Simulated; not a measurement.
**H_O (+1) in a 80-atom cell of GaBO3 (R-3c)**

Wanted: the geometry of H_O at charge +1 in GaBO3 (R-3c), and the states that it brings. We take a cell of 80 host atoms with 1 O taken out and 1 H put in.

Main program and level: unnamed code; plane-wave PAW DFT, PBEsol; relaxation and single points of a defect supercell at fixed charge in a uniform background.

## (1) Starting point

The cell holds 80 atoms: 16 Ga, 16 B, 47 O and 1 H. Cell: a = 10.832 Å, b = 10.832 Å, c = 10.832 Å, α = 50.1°, β = 50.1°, γ = 50.1°. It derives from GaBO3 (space group R-3c). Nearest the centre at fractional (0.625, 0.474, 0.276): H46 at 0.00 Å, B63 at 1.38 Å, Ga72 at 1.99 Å, Ga41 at 1.99 Å, O77 at 2.39 Å, O25 at 2.39 Å, O68 at 2.75 Å, O28 at 2.75 Å. The cell carries charge +1.

Known beforehand: the electronic dielectric constant, (3.90, 3.90, 3.48), and the static one, (10.39, 10.39, 11.08), from a response run on this crystal (DFPT, PBEsol) at that run's own cell.

The cell's shortest repeat is 9.2 Å.

## (2) Relaxation, PBEsol

Each atom starts 0.05 Å or so off its site in a random direction: a symmetric start keeps its symmetry, and would miss off-centre moves and Jahn–Teller distortions. Forces are taken at the zone centre alone. The cell holds 1 electron fewer than the neutral one, with a uniform background that keeps it neutral on the whole.

qp1.relax_smeared/input.yaml

```yaml
crystal:
  lattice:
    - [4.58490462, 2.64709591, 9.44984534]
    - [-4.58490462, 2.64709591, 9.44984534]
    - [0.0, -5.29419183, 9.44984534]
  atoms:
    - { symbol: Ga, position: [0.25, 0.25, 0.25] }
    - { symbol: Ga, position: [0.0, 0.0, 0.0] }
    - { symbol: B, position: [0.125, 0.125, 0.125] }
    - { symbol: B, position: [0.375, 0.375, 0.375] }
    - { symbol: O, position: [0.47446154, 0.27553846, 0.125] }
    - { symbol: O, position: [0.125, 0.47446154, 0.27553846] }
    - { symbol: O, position: [0.27553846, 0.125, 0.47446154] }
    - { symbol: O, position: [0.375, 0.02553846, 0.22446154] }
    - { symbol: O, position: [0.22446154, 0.375, 0.02553846] }
    - { symbol: O, position: [0.02553846, 0.22446154, 0.375] }
    - { symbol: Ga, position: [0.25, 0.25, 0.75] }
    - { symbol: Ga, position: [0.0, 0.0, 0.5] }
    - { symbol: B, position: [0.125, 0.125, 0.625] }
    - { symbol: B, position: [0.375, 0.375, 0.875] }
    - { symbol: O, position: [0.47446154, 0.27553846, 0.625] }
    - { symbol: O, position: [0.125, 0.47446154, 0.77553846] }
    - { symbol: O, position: [0.27553846, 0.125, 0.97446154] }
    - { symbol: O, position: [0.375, 0.02553846, 0.72446154] }
    - { symbol: O, position: [0.22446154, 0.375, 0.52553846] }
    - { symbol: O, position: [0.02553846, 0.22446154, 0.875] }
    - { symbol: Ga, position: [0.25, 0.75, 0.25] }
    - { symbol: Ga, position: [0.0, 0.5, 0.0] }
    - { symbol: B, position: [0.125, 0.625, 0.125] }
    - { symbol: B, position: [0.375, 0.875, 0.375] }
    - { symbol: O, position: [0.47446154, 0.77553846, 0.125] }
    - { symbol: O, position: [0.125, 0.97446154, 0.27553846] }
    - { symbol: O, position: [0.27553846, 0.625, 0.47446154] }
    - { symbol: O, position: [0.375, 0.52553846, 0.22446154] }
    - { symbol: O, position: [0.22446154, 0.875, 0.02553846] }
    - { symbol: O, position: [0.02553846, 0.72446154, 0.375] }
    - { symbol: Ga, position: [0.25, 0.75, 0.75] }
    - { symbol: Ga, position: [0.0, 0.5, 0.5] }
    - { symbol: B, position: [0.125, 0.625, 0.625] }
    - { symbol: B, position: [0.375, 0.875, 0.875] }
    - { symbol: O, position: [0.47446154, 0.77553846, 0.625] }
    - { symbol: O, position: [0.125, 0.97446154, 0.77553846] }
    - { symbol: O, position: [0.27553846, 0.625, 0.97446154] }
    - { symbol: O, position: [0.375, 0.52553846, 0.72446154] }
    - { symbol: O, position: [0.22446154, 0.875, 0.52553846] }
    - { symbol: O, position: [0.02553846, 0.72446154, 0.875] }
    - { symbol: Ga, position: [0.75, 0.25, 0.25] }
    - { symbol: Ga, position: [0.5, 0.0, 0.0] }
    - { symbol: B, position: [0.625, 0.125, 0.125] }
    - { symbol: B, position: [0.875, 0.375, 0.375] }
    - { symbol: O, position: [0.97446154, 0.27553846, 0.125] }
    - { symbol: H, position: [0.625, 0.47446154, 0.27553846] }
    - { symbol: O, position: [0.77553846, 0.125, 0.47446154] }
    - { symbol: O, position: [0.875, 0.02553846, 0.22446154] }
    - { symbol: O, position: [0.72446154, 0.375, 0.02553846] }
    - { symbol: O, position: [0.52553846, 0.22446154, 0.375] }
    - { symbol: Ga, position: [0.75, 0.25, 0.75] }
    - { symbol: Ga, position: [0.5, 0.0, 0.5] }
    - { symbol: B, position: [0.625, 0.125, 0.625] }
    - { symbol: B, position: [0.875, 0.375, 0.875] }
    - { symbol: O, position: [0.97446154, 0.27553846, 0.625] }
    - { symbol: O, position: [0.625, 0.47446154, 0.77553846] }
    - { symbol: O, position: [0.77553846, 0.125, 0.97446154] }
    - { symbol: O, position: [0.875, 0.02553846, 0.72446154] }
    - { symbol: O, position: [0.72446154, 0.375, 0.52553846] }
    - { symbol: O, position: [0.52553846, 0.22446154, 0.875] }
    - { symbol: Ga, position: [0.75, 0.75, 0.25] }
    - { symbol: Ga, position: [0.5, 0.5, 0.0] }
    - { symbol: B, position: [0.625, 0.625, 0.125] }
    - { symbol: B, position: [0.875, 0.875, 0.375] }
    - { symbol: O, position: [0.97446154, 0.77553846, 0.125] }
    - { symbol: O, position: [0.625, 0.97446154, 0.27553846] }
    - { symbol: O, position: [0.77553846, 0.625, 0.47446154] }
    - { symbol: O, position: [0.875, 0.52553846, 0.22446154] }
    - { symbol: O, position: [0.72446154, 0.875, 0.02553846] }
    - { symbol: O, position: [0.52553846, 0.72446154, 0.375] }
    - { symbol: Ga, position: [0.75, 0.75, 0.75] }
    - { symbol: Ga, position: [0.5, 0.5, 0.5] }
    - { symbol: B, position: [0.625, 0.625, 0.625] }
    - { symbol: B, position: [0.875, 0.875, 0.875] }
    - { symbol: O, position: [0.97446154, 0.77553846, 0.625] }
    - { symbol: O, position: [0.625, 0.97446154, 0.77553846] }
    - { symbol: O, position: [0.77553846, 0.625, 0.97446154] }
    - { symbol: O, position: [0.875, 0.52553846, 0.72446154] }
    - { symbol: O, position: [0.72446154, 0.875, 0.52553846] }
    - { symbol: O, position: [0.52553846, 0.72446154, 0.875] }
  host:
    repeats: [2, 2, 2]
    atoms:
      - { symbol: Ga, position: [0.5, 0.5, 0.5] }
      - { symbol: Ga, position: [0.0, 0.0, 0.0] }
      # ... 8 more atoms of the perfect host
total_charge: 1
basis:
  ecutwfc: 420
  xc_grid: 2
hamiltonian:
  xc: pbesol
kpoints:
  mp_grid: { grid: [1, 1, 1] }
scf:
  occupations: { method: fermi_dirac, width: 0.01 }
  max_iter: 60
output:
  forces: true
  charged_corrections:
    epsilon: [3.9, 3.9, 3.48]
    static_epsilon: [10.39, 10.39, 11.08]
    defect_position: [0.625, 0.474462, 0.275538]
relax:
  f_tol: 0.01
  max_steps: 80
  random_displacement: { amplitude: 0.05, seed: 3140 }
checkpoint:
  write: "../qp1.relax_smeared.run"
  compress: false
  write_wavefunctions: true
  write_every: 100000
```

On the command line:

```console
$ dft run input.yaml --threads 4 --pin off --max-ram 7536MiB --backend cpu --events-out ev --progress --plain --runs-dir out
```

Numbers of over 12 decimals in the logs are rounded to 6 here.

What it wrote:

```text
[... repeated set-up lines and file paths are left out, and long positions are rounded to six places ...]
Engine: dft, aarch64-unknown-linux-gnu
Pseudopotentials: kind: paw
Pseudopotential: Ga, paw, valence charge 13, recommended cutoff 420 eV (normal), Ga.paw
Pseudopotential: B, paw, valence charge 3, recommended cutoff 420 eV (normal), B.paw
Pseudopotential: O, paw, valence charge 6, recommended cutoff 420 eV (normal), O.paw
Pseudopotential: H, paw, valence charge 1, recommended cutoff 420 eV (normal), H.paw
Functional definition: PBEsol
  exchange = pbesol_x
  correlation = pbesol_c
Crystal: 80 atoms, lattice volume = 688.139 Å³
Basis set: ecut = 420 eV, 13447 PW (Γ), exchange–correlation on 150×150×150 points (8 copies of the dense FFT grid, shifted against one another)
Bands: 349, of which v1, the nominal top of the filled ones, is band 269 counted from 1 (268 counted from 0)
Symmetry: 1 space group operations
k-points: 1
Non-local potential: Ga, projectors of the file, l = 0: 2, l = 1: 2, l = 2: 3, l = 3: 1
Non-local potential: B, projectors of the file, l = 0: 2, l = 1: 2, l = 2: 1
Non-local potential: O, projectors of the file, l = 0: 2, l = 1: 2, l = 2: 1
Non-local potential: H, projectors of the file, l = 0: 2, l = 1: 1
PAW form: soft (Blöchl's): semilocal exchange-correlation on the pseudo side does not see the compensation charge
PAW frozen core: Ga, regenerated for the run's functional, and the local potential with it (the file was generated under x = pbe(κ = 0.804, μ = 0.219515), c = pbe(β = 0.066725))
PAW frozen core: B, regenerated for the run's functional, and the local potential with it (the file was generated under x = pbe(κ = 0.804, μ = 0.219515), c = pbe(β = 0.066725))
PAW frozen core: O, regenerated for the run's functional, and the local potential with it (the file was generated under x = pbe(κ = 0.804, μ = 0.219515), c = pbe(β = 0.066725))
PAW one-centre angular grid: Ga, 590 points (default); XC on 64 Gauss nodes
PAW one-centre angular grid: B, 110 points (default); XC on 64 Gauss nodes
PAW one-centre angular grid: O, 110 points (default); XC on 64 Gauss nodes
PAW one-centre angular grid: H, 110 points (default); XC on 64 Gauss nodes
Initial density: superposition of atomic densities (neutral atoms scaled as one to the charged cell's electrons: chi_scale 0, normalization atom), corrected by the library's trained network
Initial wavefunctions: pseudopotential atomic-orbital guess
Functional: x = pbesol(κ = 0.804, μ = 0.123457), c = pbesol(β = 0.046)
SCF iter   1: F=—  HF=-88767.009293 eV  |F-HF|=—  |Δ(HF+E_count)|=         —  Δρ=1.28e-2  dr2=1.07e0  ethr=1.77e-3  ⟨swp⟩=6.0  Hψ=1249  notcnv=0  defer=59
preconditioner: auto → Resta (q_TF=auto, 2.619 Å⁻¹)  ε∞=4.3  [insulator: Δε(μ)=3.789 eV  Ē_g=18.116 eV  σ=0.010 eV  W_gap=1.00  n_scr=210 (ndim 8)  ℏωp=32.8 eV  f_vac=0.000  D(μ)=0.00/eV (n_scr^D=0)  ε∞_Penn≈4.3]
SCF iter   2: F=—  HF=-88766.712016 eV  |F-HF|=—  |Δ(HF+E_count)|=   2.97e-1  Δρ=2.89e-3  dr2=1.19e-1  ethr=1.99e-4  ⟨swp⟩=2.0  Hψ=514  notcnv=0  defer=74
SCF iter   3: F=—  HF=-88766.678020 eV  |F-HF|=—  |Δ(HF+E_count)|=   3.40e-2  Δρ=1.46e-3  dr2=2.90e-2  ethr=2.21e-5  ⟨swp⟩=3.0  Hψ=506  notcnv=0  defer=74
SCF iter   4: F=—  HF=-88766.670501 eV  |F-HF|=—  |Δ(HF+E_count)|=   7.52e-3  Δρ=5.92e-4  dr2=1.73e-3  ethr=5.40e-6  ⟨swp⟩=3.0  Hψ=509  notcnv=0  defer=74
SCF iter   5: F=—  HF=-88766.671281 eV  |F-HF|=—  |Δ(HF+E_count)|=   7.80e-4  Δρ=2.06e-4  dr2=2.62e-4  ethr=3.22e-7  ⟨swp⟩=2.0  Hψ=574  notcnv=0  defer=74
SCF iter   6: F=—  HF=-88766.671206 eV  |F-HF|=—  |Δ(HF+E_count)|=   7.50e-5  Δρ=5.01e-5  dr2=1.75e-5  ethr=4.87e-8  ⟨swp⟩=2.0  Hψ=490  notcnv=0  defer=74
SCF iter   7: F=—  HF=-88766.671208 eV  |F-HF|=—  |Δ(HF+E_count)|=   1.72e-6  Δρ=2.87e-5  dr2=4.16e-6  ethr=4.65e-10  ⟨swp⟩=4.0  Hψ=1112  notcnv=0
SCF iter   8: F=-88766.671207 eV  HF=-88766.671207 eV  |F-HF|=1.39e-7  |Δ(HF+E_count)|=   5.46e-7  Δρ=8.48e-6  dr2=3.67e-7  ethr=4.65e-10  ⟨swp⟩=4.0  Hψ=1092  notcnv=0
SCF 1 converged in 8 iterations: F = -88766.671207 eV  dr2 = 3.67e-7
  greatest PAW one-centre occupation: 0.998 electrons in one spin orbital (limit 2), on the Ga atom at site 70 (counted from 0), in its partial waves of l = 2
relax step   1: F+E_penalty+E_count = -88766.67120700 eV  Δ(F+E_penalty+E_count) = +0.000e0 eV  max|allowed force component| = 3.260e0 eV/Å  Δτ_max = 0.0000 Å  (8 SCF iters, dr2 threshold 2.50e-6 eV, accepted)
[... the SCF cycles and remarks between the steps are left out from here to the last step ...]
relax step   2: F+E_penalty+E_count = -88768.88236137 eV  Δ(F+E_penalty+E_count) = -2.211e0 eV  max|allowed force component| = 1.456e0 eV/Å  Δτ_max = 0.0930 Å  (6 SCF iters, dr2 threshold 1.00e-4 eV, accepted)
relax step   3: F+E_penalty+E_count = -88769.54919277 eV  Δ(F+E_penalty+E_count) = -6.668e-1 eV  max|allowed force component| = 3.306e-1 eV/Å  Δτ_max = 0.2000 Å  (6 SCF iters, dr2 threshold 1.00e-4 eV, accepted)
relax step   4: F+E_penalty+E_count = -88769.59544623 eV  Δ(F+E_penalty+E_count) = -4.625e-2 eV  max|allowed force component| = 7.924e-1 eV/Å  Δτ_max = 0.2000 Å  (7 SCF iters, dr2 threshold 6.83e-6 eV, accepted)
relax step   5: F+E_penalty+E_count = -88769.63764287 eV  Δ(F+E_penalty+E_count) = -4.220e-2 eV  max|allowed force component| = 1.508e-1 eV/Å  Δτ_max = 0.0631 Å  (5 SCF iters, dr2 threshold 3.92e-5 eV, accepted)
relax step   6: F+E_penalty+E_count = -88769.64195518 eV  Δ(F+E_penalty+E_count) = -4.312e-3 eV  max|allowed force component| = 1.947e-2 eV/Å  Δτ_max = 0.0138 Å  (5 SCF iters, dr2 threshold 1.42e-6 eV, accepted)
SCF iter   1: F=—  HF=-88769.641066 eV  |F-HF|=—  |Δ(HF+E_count)|=         —  Δρ=3.33e-4  dr2=2.79e-4  ethr=6.00e-7  ⟨swp⟩=4.0  Hψ=843  notcnv=0  defer=75
SCF iter   2: F=—  HF=-88769.640990 eV  |F-HF|=—  |Δ(HF+E_count)|=   7.65e-5  Δρ=1.63e-4  dr2=6.67e-5  ethr=5.19e-8  ⟨swp⟩=2.0  Hψ=411  notcnv=0  defer=75
SCF iter   3: F=—  HF=-88769.642102 eV  |F-HF|=—  |Δ(HF+E_count)|=   1.11e-3  Δρ=2.51e-5  dr2=3.14e-6  ethr=1.24e-8  ⟨swp⟩=2.0  Hψ=485  notcnv=0  defer=75
SCF iter   4: F=—  HF=-88769.642102 eV  |F-HF|=—  |Δ(HF+E_count)|=   5.49e-9  Δρ=1.07e-5  dr2=6.18e-7  ethr=5.83e-10  ⟨swp⟩=2.0  Hψ=541  notcnv=0  defer=75
SCF iter   5: F=—  HF=-88769.642102 eV  |F-HF|=—  |Δ(HF+E_count)|=   3.04e-8  Δρ=4.36e-6  dr2=1.09e-7  ethr=1.15e-10  ⟨swp⟩=2.0  Hψ=529  notcnv=0  defer=75
SCF iter   6: F=-88769.642102 eV  HF=-88769.642102 eV  |F-HF|=7.04e-9  |Δ(HF+E_count)|=  8.59e-10  Δρ=1.46e-6  dr2=1.22e-8  ethr=1.86e-11  ⟨swp⟩=3.0  Hψ=891  notcnv=0
SCF 7 converged in 6 iterations: F = -88769.642102 eV  dr2 = 1.22e-8
relax step   7: F+E_penalty+E_count = -88769.64210239 eV  Δ(F+E_penalty+E_count) = -1.472e-4 eV  max|allowed force component| = 3.785e-3 eV/Å  Δτ_max = 0.0024 Å  (6 SCF iters, accepted)
NSCF: frozen V_eff on 1 k-points
the band table was solved once a step of the walk had ended and its energy, with any forces and stress, was formed, with the checks that follow a solve (1311 applications of the Hamiltonian). They found nothing against the state; [...]
SCF converged after 6 iterations
Free energy (F): -88769.642102 eV
Harris-Foulkes:  -88769.642102 eV  (|F-HF|=7.04e-9)
Internal energy: -88769.642102 eV  (E = F + TS)
E sigma→0 (E₀):  -88769.642102 eV
Fermi energy:    9.605394 eV
--- Per-component energies (eV) ---
  E_band       = -620.341758
  E_kinetic    = 10926.618491
  E_local      = -44507.670928  (includes V_loc(G=0)·N_el)
  E_nonlocal   = 9441.214312
  E_hartree    = 19025.380497
  E_xc         = -4986.430288
  E_vxc        = -5883.052958  (∫ρ·V_xc dr)
  E_paw        = -39773.517817  (= ΣΔE_a)
  E_vpaw       = -8648.329403  (= ΣTr[D̂ρ^β])
  E_aug_tail   = 0.115083  (compensation charges beyond the density's cutoff)
  E_ewald      = -38911.053003
  E_core_change = 15.701552  (= ΣΔE_core)
  E_smearing   = -0.000000  (= −TS)
  E_closure    = 0.000000  (closes the sum)
  E_deformation_potential = 16.979374  (in the stress; not in F)
  Σ components = -88769.642102   (vs F -88769.642102, Δ=0.00e0)
--- Forces (eV/Å), atoms counted from 1 ---
  atom   1  Ga    -0.00027505     0.00015926     0.00060410
  atom   2  Ga     0.00021268     0.00085224    -0.00160349
  [... 22 atoms left out ...]
  atom  25  O      0.00122568    -0.00091845     0.00035589
  [... 1 atom left out ...]
  atom  27  O     -0.00006765     0.00021913    -0.00036689
  atom  28  O     -0.00010812     0.00005878     0.00118231
  [... 12 atoms left out ...]
  atom  41  Ga     0.00097043     0.00046165    -0.00136823
  [... 3 atoms left out ...]
  atom  45  O      0.00074159     0.00009760    -0.00063733
  atom  46  H      0.00086953    -0.00100882     0.00024724
  [... 16 atoms left out ...]
  atom  63  B     -0.00225478     0.00378475     0.00022005
  [... 4 atoms left out ...]
  atom  68  O     -0.00064380     0.00117520    -0.00117502
  [... 3 atoms left out ...]
  atom  72  Ga    -0.00059714    -0.00069163     0.00188969
  [... 4 atoms left out ...]
  atom  77  O      0.00021413    -0.00162311    -0.00028626
  [... 3 atoms left out ...]
  max |Σ_I F_I| component: 4.42e-5 eV/Å
--- Charged-cell corrections in eV (Makov–Payne, q = +1.000 e, ε = [10.390, 10.390, 11.080]) ---
  F (periodic)     = -88769.642102  (uncorrected; the corrections below are reported, never added to it)
  E_corr1          = +0.220341  (monopole, q²α_M/2ε̄L, of the cell on which ε is isotropic)
  F Makov-Payne    = -88769.421762  (F + E_corr1; no measured alignment; for a localised charge, not one spread in a band: unchecked)
  no potential alignment in this run, which stands beside a crystal: run the host's input off dft write-host-input, and read the two finished runs by dft place-levels (neither reads a slab, a wire or a sheet, whose cell leaves a vacuum)
--- Band table (eV) ---
  k-point 0: bands = ["-12.4275", "-11.8547", "-11.7383", "-11.5351", [... 341 left out ...] "20.2726", "20.5240", "20.5829", "20.7087"]
--- Relaxed structure (7 steps of the walk, 7 accepted, 0 SCFs on fresh bases) ---
  F+E_penalty+E_count = -88769.64210239 eV   max|allowed force component| = 3.785e-3 eV/Å
  atoms:
    - { symbol: Ga, position: [0.249001, 0.249378, 0.252600] }
    - { symbol: Ga, position: [0.002601, -0.002164, -0.003642] }
    [... 22 atoms left out ...]
    - { symbol: O, position: [0.474155, 0.778389, 0.122413] }
    [... 1 atom left out ...]
    - { symbol: O, position: [0.279181, 0.626297, 0.472733] }
    - { symbol: O, position: [0.383221, 0.525796, 0.224199] }
    [... 12 atoms left out ...]
    - { symbol: Ga, position: [0.761605, 0.230197, 0.243731] }
    [... 3 atoms left out ...]
    - { symbol: O, position: [0.970692, 0.277386, 0.123815] }
    - { symbol: H, position: [0.624918, 0.495923, 0.254188] }
    [... 16 atoms left out ...]
    - { symbol: B, position: [0.624929, 0.634226, 0.115881] }
    [... 4 atoms left out ...]
    - { symbol: O, position: [0.866660, 0.525909, 0.224307] }
    [... 3 atoms left out ...]
    - { symbol: Ga, position: [0.488279, 0.506387, 0.519888] }
    [... 4 atoms left out ...]
    - { symbol: O, position: [0.775710, 0.627692, 0.971725] }
    [... 3 atoms left out ...]
```

It took 39 s on 4 threads of Arm Neoverse V2, shared host; peak memory 1.3 GiB.

Relaxation path:

```
step  energy less that of the first step (eV)  largest force component (eV/Å)
   1                                   0.0000                          3.2601
   2                                  -2.2112                          1.4558
   3                                  -2.8780                          0.3306
   4                                  -2.9242                          0.7924
   5                                  -2.9664                          0.1508
   6                                  -2.9707                          0.0195
   7                                  -2.9709                          0.0038
```

The atoms that moved most (Å, from the sites as typed, ahead of the random displacement, the mean shift of all atoms taken out):

```
atom      dx      dy      dz  length
Ga41   0.149   0.005  -0.137   0.202
Ga72  -0.078  -0.126   0.137   0.202
 H46  -0.094   0.163   0.000   0.188
 O48   0.071  -0.003  -0.065   0.096
 O38  -0.033  -0.063   0.065   0.096
 O28   0.041   0.017   0.077   0.089
 O68  -0.035  -0.027  -0.077   0.089
 B63  -0.038   0.066   0.000   0.076
```

The largest force component ends at 0.0038 eV/Å, within the tolerance of 0.01 eV/Å. The energy fell by 2.97 eV, counted from the randomly displaced start.

Neighbours of H46 at the end:

```
atom  distance (Å)
 B63         1.268
 O25         2.245
 O77         2.245
Ga72         2.285
Ga41         2.286
 O28         2.633
 O68         2.634
 O27         2.784
 O45         2.784
 O49         2.802
 O70         2.802
```

[end of part 1 of 2]

[Logs are printed without paths, hosts, clocks, repeated set-up lines and the standing remarks that a program may print on its own settings, such as how far it seeks lower states.]

[Hosts, paths, dates, database ids (printed as entryN), source tags and the programs' standing remarks are cut or masked in the printed files.]

[A defect's name tells the site on which it was built; relaxed atoms can leave that site.]

[For some hosts the program warned that the k-mesh of the response run may be too coarse for force constants and the static dielectric constant; such warnings are not shown here.]
